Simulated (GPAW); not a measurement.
Two runs on Ga2S3 (Cc).

```xyz
10
Lattice="5.5535 -3.1975 0.0000 5.5535 3.1975 0.0000 -3.6339 0.0000 6.0074" Properties=species:S:1:pos:R:3 pbc="T T T"
Ga    5.5668   -0.6245    0.7516
Ga    3.7498    0.6245    3.7554
Ga    1.8042   -0.4345    0.6944
Ga   -0.0127    0.4345    3.6981
S     1.9229   -2.6469    5.9101
S     3.7399    2.6469    2.9064
S     1.9353   -0.5915    3.0031
S     0.1184    0.5915    6.0068
S     7.4567    0.5372    0.0505
S     5.6397   -0.5372    3.0542
```

The cell and positions come from the Crystallography Open Database and are kept as given unless a step says otherwise.

The first (GPAW, G0W0 on LDA, PAW, 4×4×2 mesh, 253 bands, screening to 65 eV, Godby-Needs plasmon pole) moved the gap on the mesh from 1.69 eV to 3.24 eV.

Q: What gap does the second give (GPAW, G0W0 on LDA, PAW, 4×4×2 mesh, 253 bands, screening to 65 eV, multipole)?

3.23 eV, that is −0.01 eV from the first. These two treatments agree here; that need not hold for other pole counts or grids.

These stock PAW sets were not made for GW; the filled d or f shell of Ga lies in the frozen core, which bears on start and correction.

In the G0W0 run levels were corrected at 1 k point alone, so a gap called «on the mesh» is the least over those, and an edge elsewhere would be missed.

Wall times in the study that this comes from, which may hold more runs than are used here (GPAW, LDA, Ga2S3, 10 atoms, cutoff 450 eV):

| run | k-mesh | bands | screening cutoff | frequencies | hardware | wall time |
| --- | --- | --- | --- | --- | --- | --- |
| SCF | 4×4×4 | – | – | – | 8 MPI ranks of Arm Neoverse V1, overloaded host | 95 s |
| states at fixed density | 4×4×2 | 263 | – | – | 8 MPI ranks of Arm Neoverse V1, shared host | 4.3 min |
| G0W0 | 4×4×2 | 253 | 65 eV | plasmon pole | 8 MPI ranks of Arm Neoverse V1, shared host | 4.8 min |
| G0W0 | 4×4×2 | 253 | 65 eV | – | 8 MPI ranks of Arm Neoverse V1, shared host | 9.3 min |

Each time is that of one step. Some steps read the files of earlier runs, which need not all be listed here.

[Paths, hosts, dates, memory and timing lines, banners, echoed tables and standing remarks are left out of the program output.]

[Logs are printed without paths, hosts, clocks, repeated set-up lines and the standing remarks that a program may print on its own settings, such as how far it seeks lower states.]

[Runs of the session that timed out or met a known fault of the program may be left out.]

[Hosts, paths, dates, database ids (printed as entryN), source tags and the programs' standing remarks are cut or masked in the printed files.]
